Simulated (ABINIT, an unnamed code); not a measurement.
BeTe (F-43m), treated twice.

```
Be Te
1.0
     0.00000    2.83146    2.83146
     2.83146    0.00000    2.83146
     2.83146    2.83146    0.00000
Be Te
1 1
Direct
  0.00000 0.00000 0.00000
  0.75000 0.75000 0.75000
```

The cell and positions are those that the Materials Project relaxed with its own functionals (PBE, PBE+U or r2SCAN), kept fixed. Spin-orbit coupling is left out unless a run names it.

The first (ABINIT, G0W0 on PBE, norm-conserving files, 6×6×6 mesh, 180 bands, screening to 212.2 eV, Godby-Needs plasmon pole) moved the gap on the mesh from 2.03 eV to 2.87 eV.

Q: What gap does the second give (unnamed code, G0W0 on PBE, norm-conserving files, 6×6×6 mesh, 180 bands, screening to 212.25 eV, Godby-Needs plasmon pole)?

2.91 eV, that is +0.03 eV from the first. The unnamed code solves the quasiparticle equation, where the first program linearises it; linearised, the unnamed code gives 2.910 eV. The starting gaps are 2.027 eV and 2.027 eV, so the corrections differ by +0.033 eV. No run here separates the causes.

In the G0W0 run levels were corrected at 2 k points alone, so a gap called «on the mesh» is the least over those, and an edge elsewhere would be missed.

The many-body steps are scalar-relativistic: spin-orbit coupling is not in them.

Measured cost of this study's runs, whether or not they are used above (PBE, BeTe, 2 atoms, k-mesh 6×6×6), on shared hosts:

| program | run | cutoff | bands | empty bands | screening cutoff | frequencies | hardware | wall time |
| --- | --- | --- | --- | --- | --- | --- | --- | --- |
| unnamed code | G0W0 | 1333.4 eV | – | 166 | 212.2 eV | plasmon pole | 8 threads of Arm Neoverse N1 | 1.8 min |

Each time is that of one step. Some steps read the files of earlier runs, which need not all be listed here.

[Paths, hosts, dates, memory and timing lines, banners, echoed tables and standing remarks are left out of the program output.]

[Logs are printed without paths, hosts, clocks, repeated set-up lines and the standing remarks that a program may print on its own settings, such as how far it seeks lower states.]

[Runs of the session that timed out or met a known fault of the program may be left out.]

[Hosts, paths, dates, database ids (printed as entryN), source tags and the programs' standing remarks are cut or masked in the printed files.]

[G0W0 gaps are taken among the corrected bands and points alone; a level outside them can change the order at an edge.]

[Where the unnamed code stands beside ABINIT at settings called matched, ABINIT's density can come from a denser mesh and the files from another edition; pairs whose starting gaps differed by over 0.03 eV were left out, so agreement reads better than it is.]
